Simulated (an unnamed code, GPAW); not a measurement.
# Energy-loss spectra of Pb2SO (model structure) at finite momentum

What would EELS show for Pb2SO (model structure) at finite q? The structure is a model built here, which may or may not match a known phase. It was built so: 1 of the 2 S atoms of the cell replaced by O in the Cmcm structure of PbS. The cell is first relaxed with the unnamed code.

Main program and level: GPAW 26.7.0; DFT, LDA, plane-wave PAW (GPAW data sets), scalar-relativistic, RPA, finite momentum transfer.

### 1. Starting point

It takes space group Amm2 (No. 38, orthorhombic). Conventional cell: a = 3.980 Å, b = 3.869 Å, c = 11.145 Å, α = 90.00°, β = 90.00°, γ = 90.00°. Pb has 1 O at 2.50 Å and 4 S at 2.78 Å nearest. Nearest to Pb lie 1 S at 2.50 Å and 4 O at 2.78 Å. Nearest to S lie 5 Pb at 2.50 to 2.78 Å. Nearest to O lie 5 Pb at 2.50 to 2.78 Å. 1 of the 2 S atoms of the cell replaced by O in the Cmcm structure of PbS. Farther neighbours and most contacts between anions are not listed.

As a file:

```cif
data_structure
_symmetry_space_group_name_H-M 'Amm2'
_symmetry_Int_Tables_number 38
_cell_length_a 3.9801
_cell_length_b 3.8690
_cell_length_c 11.1448
_cell_angle_alpha 90.000
_cell_angle_beta 90.000
_cell_angle_gamma 90.000
_cell_volume 171.62
loop_
_atom_site_label
_atom_site_type_symbol
_atom_site_symmetry_multiplicity
_atom_site_Wyckoff_symbol
_atom_site_fract_x
_atom_site_fract_y
_atom_site_fract_z
_atom_site_occupancy
Pb1 Pb 2 a 0.00000 0.00000 0.86944 1
Pb2 Pb 2 b 0.50000 0.50000 0.63056 1
S1 S 2 b 0.50000 0.50000 0.85480 1
O1 O 2 a 0.00000 0.00000 0.64520 1
```

### 2. Relaxation

Spectra hang on bond lengths, so the cell is first brought to its minimum.

This step: DFT, LDA, plane-wave PAW, default files, scalar-relativistic, relaxation (unnamed code).

Input file input.yaml:

```yaml
crystal:
  lattice:
    - [1.93452174, -5.57238348, 0.0]
    - [1.93452174, 5.57238348, 0.0]
    - [0.0, 0.0, 3.98010946]
  atoms:
    - { symbol: Pb, position: [0.13056335, 0.86943665, 0.25] }
    - { symbol: Pb, position: [0.86943665, 0.13056335, 0.75] }
    - { symbol: S, position: [0.64520291, 0.35479709, 0.75] }
    - { symbol: O, position: [0.35479709, 0.64520291, 0.25] }
kpoints:
  mp_grid: { grid: [6, 6, 6] }
scf:
  occupations: { method: fermi_dirac, width: 0.05 }
hamiltonian:
  xc: lda
output:
  forces: true
  stress: true
  write_density: true
  write_potential: true
  elf: true
  volumetric_format: npy
relax:
  f_tol: 0.02
  max_steps: 50
  cell: {}
```

Run with:

```console
> dft run input.yaml --threads 1 --pin off --max-ram 4096MiB --backend cpu --events-out ev --progress --plain --runs-dir out
```

Numbers of over 12 decimals in the logs are rounded to 6 here.

The program printed:

```text
Engine: dft, aarch64-unknown-linux-gnu
Pseudopotentials: kind: paw
Pseudopotential: Pb, paw, valence charge 14, recommended cutoff 420 eV (normal), Pb.paw
Pseudopotential: S, paw, valence charge 6, recommended cutoff 420 eV (normal), S.paw
Pseudopotential: O, paw, valence charge 6, recommended cutoff 420 eV (normal), O.paw
Functional definition: SPW92
  exchange = slater_x
  correlation = pw_c
[...]
cell:  # Å, volume = 84.0447 Å³
    - [1.930633, -5.488433, 0.0]
    - [1.930633, 5.488433, 0.0]
    - [0.0, 0.0, 3.965812]
  atoms:
    - { symbol: Pb, position: [0.141133, 0.858867, 0.25] }
    - { symbol: Pb, position: [0.880321, 0.119679, 0.750000] }
    - { symbol: S, position: [0.636991, 0.363009, 0.750000] }
    - { symbol: O, position: [0.341555, 0.658445, 0.25] }
[key lines of the parts left out:]
SCF converged after 8 iterations
Free energy (F): -24629.300795 eV
Fermi energy:    9.682712 eV
P = ⅓ Tr σ = -0.0029 GPa (-0.029 kbar)
```

Run time: 94 s. Hardware: 1 thread of Arm Neoverse V2, shared host; peak memory 0.37 GiB.

The steps of the relaxation:

```csv
step,energy less that of the first step (eV),largest force component (eV/Å),pressure (GPa),volume (Å³)
1,0.0000,1.1975,-1.31,85.81
2,-0.2591,0.3099,0.48,83.39
3,-0.2374,0.9032,1.80,84.24
4,-0.2759,0.0453,-0.16,84.52
5,-0.2777,0.0280,0.12,84.02
6,-0.2777,0.0200,-0.02,84.18
7,-0.2778,0.0013,0.00,84.12
8*,-0.2759,0.0013,-0.04,84.12
9,-0.2760,0.0003,0.00,84.04
10*,-0.2759,0.0003,0.00,84.04
```

Relaxation steps marked * repeat the geometry before them on a plane-wave basis chosen anew for their cell, so energy and pressure can jump there. Relaxation step 3 was tried and not accepted.

Forces are held to the 4 operations that the run works with; a distortion that breaks them can't arise in this run.

```csv
"conventional cell, symmetrised",before,after,change
a (Å),3.980,3.966,-0.4 %
b (Å),3.869,3.861,-0.2 %
c (Å),11.145,10.977,-1.5 %
volume (Å³/atom),21.45,21.01,-2.1 %
```

The atoms that moved most (Å, as changes of fractional coordinates times the final cell):

```csv
atom,dx,dy,dz,length
O4,0.000,0.145,0.000,0.145
Pb2,0.000,-0.119,0.000,0.119
Pb1,0.000,-0.116,0.000,0.116
S3,0.000,0.090,0.000,0.090
```

The relaxed structure:

```xyz
4
Lattice="1.9306 -5.4884 0.0000 1.9306 5.4884 0.0000 0.0000 0.0000 3.9658" Properties=species:S:1:pos:R:3 pbc="T T T"
Pb    1.9306    3.9392    0.9915
Pb    1.9306   -4.1747    2.9744
S     1.9306   -1.5037    2.9744
O     1.9306    1.7392    0.9915
```

The relaxation ends with a largest force component of 3.0e-4 eV/Å and a pressure of 0.00 GPa.

### 3. Ground state

First the ground state: is it a metal or has it a gap?

This step: DFT, LDA, plane-wave PAW (GPAW data sets), scalar-relativistic, ground state (GPAW 26.7.0).

Input file gs.py:

```python
from ase import Atoms
from ase.dft.bandgap import bandgap
from gpaw import GPAW, PW, FermiDirac

atoms = Atoms(['Pb', 'Pb', 'S', 'O'],
              cell=[[1.93063272, -5.48843336, 0.00000000],
                    [1.93063272, 5.48843336, 0.00000000],
                    [0.00000000, 0.00000000, 3.96581250]],
              scaled_positions=[[0.14113275, 0.85886725, 0.25000000],
                                [0.88032124, 0.11967876, 0.75000000],
                                [0.63699059, 0.36300941, 0.75000000],
                                [0.34155542, 0.65844458, 0.25000000]],
              pbc=[True, True, True])
atoms.calc = GPAW(mode=PW(450), xc='LDA', kpts={'size': (6, 6, 6), 'gamma': True},
                  occupations=FermiDirac(0.05), maxiter=150, txt='gs.txt')
print('energy (eV)', atoms.get_potential_energy())
print('Fermi level (eV)', atoms.calc.get_fermi_level())
print('valence electrons', atoms.calc.get_number_of_electrons())
print('gap (eV)', bandgap(atoms.calc, output=None)[0])
print('direct gap (eV)', bandgap(atoms.calc, direct=True, output=None)[0])
atoms.calc.write('gs.gpw')
```

Run with:

```console
> OMP_NUM_THREADS=1 python gs.py
```

The program printed:

```text
__  _  _
 | _ |_)|_||  |
 |__||  | ||/\| - 26.7.0

Versions:
  Python: 3.12.14
  ASE:    3.29.0
  Numpy:  2.5.5
  Scipy:  1.18.1
  Libxc:  7.0.0

Input parameters:
  mode=PW(ecut=450.000000),
  kpts=MonkhorstPack(size=(6, 6, 6), gamma=True),
  maxiter=150,
  occupations=Occupations(name='fermi-dirac', width=0.05, fixmagmom=False),
  xc=XC(name='LDA')

Diagonalizing LCAO Hamiltonian
Converting LCAO to pw mode

[...]
| band index |      eig [eV] | occ [0-2] |
|          0 |       -11.001 |     2.000 |
|        ... |               |           |
|         12 |        -0.968 |     2.000 |
|         13 |         0.641 |     2.000 |
[...]
|         24 |        13.602 |     0.000 |
|         25 |        13.744 |     0.000 |

No gap
No difference between direct/indirect transitions

--- standard output ---
energy (eV) -21.062392
Fermi level (eV) 6.952436
valence electrons 40.0
gap (eV) 0.0
direct gap (eV) 0.0
[key lines of the parts left out:]
Converged in 10 steps
Free energy:     -21.063352
dipole moment: (0.000007, -4.673860, 1.286129)  # |e|*Ang
```

This step gave:

| Item | Value |
| --- | --- |
| energy | -21.06 eV |
| Fermi energy | 6.952 eV |
| electrons | 40 |

There are states at the Fermi level within the smearing, so the occupations stay smeared.

### 4. Bands for the response

At the fixed density, many empty bands are solved on the mesh of the response, since the spectrum sums over them.

This step: DFT, LDA, plane-wave PAW (GPAW data sets), scalar-relativistic, bands at fixed density (GPAW 26.7.0).

Input file nscf.py:

```python
from ase.dft.bandgap import bandgap
from gpaw import GPAW, FermiDirac

calc = GPAW('gs.gpw').fixed_density(kpts={'size': (10, 10, 8), 'gamma': True}, nbands=67, convergence={'bands': 61},
                                    occupations=FermiDirac(0.05), txt='nscf.txt')
print('gap (eV)', bandgap(calc, output=None)[0])
print('direct gap (eV)', bandgap(calc, direct=True, output=None)[0])
print('top band over the Fermi level (eV)', min(calc.get_eigenvalues(kpt=k)[60] for k in range(len(calc.get_ibz_k_points()))) - calc.get_fermi_level())
calc.write('full.gpw', mode='all')
```

Run with:

```console
> OMP_NUM_THREADS=1 python nscf.py
```

The program printed:

```text
Diagonalizing LCAO Hamiltonian
Converting LCAO to pw mode
convergence criteria:
- Maximum integral of absolute [eigenst]ate change: 4e-08 eV^2 / valence electron
maximum number of iterations: 150

SCF iterations
|iter     |      energy | eigst |  dens |
|iter:   1||             | +3.45 |       |
|iter:   2||             | +2.27 |       |
|iter:   3||             | +1.25 |       |
[...]
|iter:  15||             | -6.69 |       |
|iter:  16||             | -7.15 |       |
|iter:  17||             | -7.55c|       |
SCF steps: 17
  __  _  _
 | _ |_)|_||  |
 |__||  | ||/\| - 26.7.0

Versions:
  Python: 3.12.14
  ASE:    3.29.0
  Numpy:  2.5.5
  Scipy:  1.18.1
  Libxc:  7.0.0

Input parameters:
  mode=PW(ecut=450.000000),
  convergence={'bands': 61},
  gpts=array([30, 30, 20]),
  kpts=MonkhorstPack(size=(10, 10, 8), gamma=True),
  maxiter=150,
  nbands=67,
  occupations=Occupations(name='fermi-dirac', width=0.05, fixmagmom=False),
  parallel={},
  xc=XC(name='LDA')

--- standard output ---
gap (eV) 0.0
direct gap (eV) 0.0
top band over the Fermi level (eV) 28.110300
```

### 5. Loss at finite momentum

At finite momentum transfer the loss function −Im 1/ε shows plasmons and single-particle transitions.

This step: DFT, LDA, plane-wave PAW (GPAW data sets), scalar-relativistic, RPA, finite momentum transfer (GPAW 26.7.0).

Input file eels.py:

```python
import numpy as np
from gpaw.response.df import DielectricFunction

df = DielectricFunction('full.gpw', frequencies={'type': 'nonlinear', 'domega0': 0.03, 'omega2': 8},
                        ecut=50,
                        eta=0.2,
                        nbands=61,
                        txt='df.txt')
for i, q_c in enumerate([[0.0000000000, 0.1000000000, 0.0000000000], [0.0000000000, 0.2000000000, 0.0000000000], [0.0000000000, 0.5000000000, 0.0000000000]]):
    df.get_eels_spectrum(xc='RPA', q_c=np.array(q_c), filename=f'eels_{i}.csv')
```

Run with:

```console
> OMP_NUM_THREADS=1 python eels.py
```

The program printed:

```text
Using integrator: PointIntegrator
NonLinearFrequencyDescriptor(from 0.000 to 49.084 eV, 463 points)
Nonperiodic BCs:  [False False False]
Using integrator: PointIntegrator
NonLinearFrequencyDescriptor(from 0.000 to 49.084 eV, 463 points)
Nonperiodic BCs:  [False False False]
Using integrator: PointIntegrator

Calculating chi0 body with:
    Ground state adapter containing:
    Number of spins: 1
    Number of kpoints: 800
    Number of irreducible kpoints: 227
    Number of completely occupied states: 19
    Number of partially occupied states: 21

    Linear response parametrization:
    q_c: [0.0, 0.1, 0.0]
    Number of frequency points: 463
    Planewave cutoff: 50.0
    Number of bands: 61
    Number of planewaves: 65
    Broadening (eta): 0.2

Integrating chi0 body.

Symmetries of q_c:
    Direct symmetries (Uq -> q): 1
    Indirect symmetries (TUq -> q): 0
In total 1 allowed symmetries.

  ( 1  0  0)
  ( 0  1  0)
  ( 0  0  1)

800 groups of equivalent kpoints. 0.0% reduction.

Integral kind: spectral function
```

Read-outs, printed or worked out from the files:

| Item | Value |
| --- | --- |
| centre of weight of the strongest loss peak in the window | 15.54 eV |

The loss function −Im 1/ε(q,E) has structure finer than the step of the table below, so its rows give means over 1 eV, whole bins alone (the curve runs from 0 to 28.0 eV). Peaks (eV: height): q = 0.17 Å⁻¹ 15.5: 1.80, 23.2: 1.17; q = 0.34 Å⁻¹ 15.8: 1.59, 23.2: 1.16; q = 0.86 Å⁻¹ 23.3: 1.21.

The momentum lies along (0.94, 0.33, 0.00); shown as far as the bands summed reach, 28 eV; sum at mesh points, not converged in k. Loss function −Im 1/ε(q,E) against energy loss; means over each step:

```csv
energy loss (eV),q = 0.17 Å⁻¹,q = 0.34 Å⁻¹,q = 0.86 Å⁻¹
1,0.0221,0.0109,0.00249
2,0.0377,0.0297,0.00994
3,0.0510,0.0492,0.0275
4,0.0782,0.0696,0.0538
5,0.116,0.0978,0.0881
6,0.150,0.143,0.119
7,0.240,0.203,0.168
8,0.360,0.333,0.222
9,0.460,0.455,0.295
10,0.505,0.528,0.427
11,0.552,0.578,0.479
12,0.690,0.622,0.481
13,0.839,0.739,0.522
14,1.08,0.928,0.554
15,1.56,1.34,0.588
16,1.64,1.51,0.683
17,1.10,1.14,0.695
18,0.861,0.911,0.723
19,0.840,0.890,0.833
20,0.782,0.833,0.918
21,0.834,0.880,1.01
22,0.957,0.994,1.13
23,1.12,1.11,1.17
24,0.917,0.938,1.09
25,0.698,0.728,0.914
26,0.616,0.641,0.836
27,0.540,0.561,0.723
```

### 6. Loss with ALDA

ALDA on top of RPA lets exchange and correlation respond too.

This step: DFT, LDA, plane-wave PAW (GPAW data sets), scalar-relativistic, linear-response TDDFT with the ALDA kernel, finite momentum transfer (GPAW 26.7.0).

Input file eels.py:

```python
import numpy as np
from gpaw.response.df import DielectricFunction

df = DielectricFunction('full.gpw', frequencies={'type': 'nonlinear', 'domega0': 0.03, 'omega2': 8},
                        ecut=50,
                        eta=0.2,
                        nbands=61,
                        txt='df.txt')
for i, q_c in enumerate([[0.0000000000, 0.2000000000, 0.0000000000], [0.0000000000, 0.5000000000, 0.0000000000]]):
    df.get_eels_spectrum(xc='ALDA', q_c=np.array(q_c), filename=f'eels_{i}.csv')
```

Run with:

```console
> OMP_NUM_THREADS=1 python eels.py
```

The program printed:

```text
Using integrator: PointIntegrator
NonLinearFrequencyDescriptor(from 0.000 to 49.084 eV, 463 points)
Nonperiodic BCs:  [False False False]
Using integrator: PointIntegrator
NonLinearFrequencyDescriptor(from 0.000 to 49.084 eV, 463 points)
Nonperiodic BCs:  [False False False]
Using integrator: PointIntegrator

Calculating chi0 body with:
    Ground state adapter containing:
    Number of spins: 1
    Number of kpoints: 800
    Number of irreducible kpoints: 227
    Number of completely occupied states: 19
    Number of partially occupied states: 21

    Linear response parametrization:
    q_c: [0.0, 0.2, 0.0]
    Number of frequency points: 463
    Planewave cutoff: 50.0
    Number of bands: 61
    Number of planewaves: 69
    Broadening (eta): 0.2

Integrating chi0 body.

Symmetries of q_c:
    Direct symmetries (Uq -> q): 1
    Indirect symmetries (TUq -> q): 0
In total 1 allowed symmetries.

  ( 1  0  0)
  ( 0  1  0)
  ( 0  0  1)

800 groups of equivalent kpoints. 0.0% reduction.

Integral kind: spectral function
```

The loss function −Im 1/ε(q,E) has structure finer than the step of the table below, so its rows give means over 1 eV, whole bins alone (the curve runs from 0 to 28.0 eV). Peaks (eV: height): q = 0.34 Å⁻¹ 15.8: 1.63, 23.2: 1.24; q = 0.86 Å⁻¹ 23.2: 1.30.

The momentum lies along (0.94, 0.33, 0.00); shown as far as the bands summed reach, 28 eV; sum at mesh points, not converged in k. Loss function −Im 1/ε(q,E) against energy loss; means over each step:

```csv
energy loss (eV),q = 0.34 Å⁻¹,q = 0.86 Å⁻¹
1,0.0111,0.00275
2,0.0298,0.0110
3,0.0494,0.0310
4,0.0704,0.0613
5,0.0992,0.100
6,0.146,0.135
7,0.209,0.191
8,0.339,0.254
9,0.446,0.327
10,0.502,0.454
11,0.544,0.491
12,0.585,0.504
13,0.715,0.560
14,0.938,0.590
15,1.38,0.628
16,1.54,0.738
17,1.15,0.738
18,0.924,0.776
19,0.915,0.888
20,0.883,0.983
21,0.960,1.10
22,1.08,1.22
23,1.20,1.27
24,0.981,1.14
25,0.757,0.947
26,0.663,0.843
27,0.569,0.706
```

### 7. Outcome

```
centre of weight of the strongest loss peak in the window (loss at finite momentum, q = 0.17 per Å) : 15.5 eV
```

At q = 0.17 Å⁻¹ the loss function has distinct maxima near 15.5 eV, 18.9 eV and 23.2 eV. Heights and fine structure depend on the k-mesh and the broadening typed. Spin-orbit coupling is left out although heavy atoms are present. The window ends at 28 eV, and stronger loss can lie above it. 

[Machine, clock and banner lines and Python warnings are left out of the logs.]

[Logs are printed without paths, hosts, clocks, repeated set-up lines and the standing remarks that a program may print on its own settings, such as how far it seeks lower states.]

[Hosts, paths, dates, database ids (printed as entryN), source tags and the programs' standing remarks are cut or masked in the printed files.]
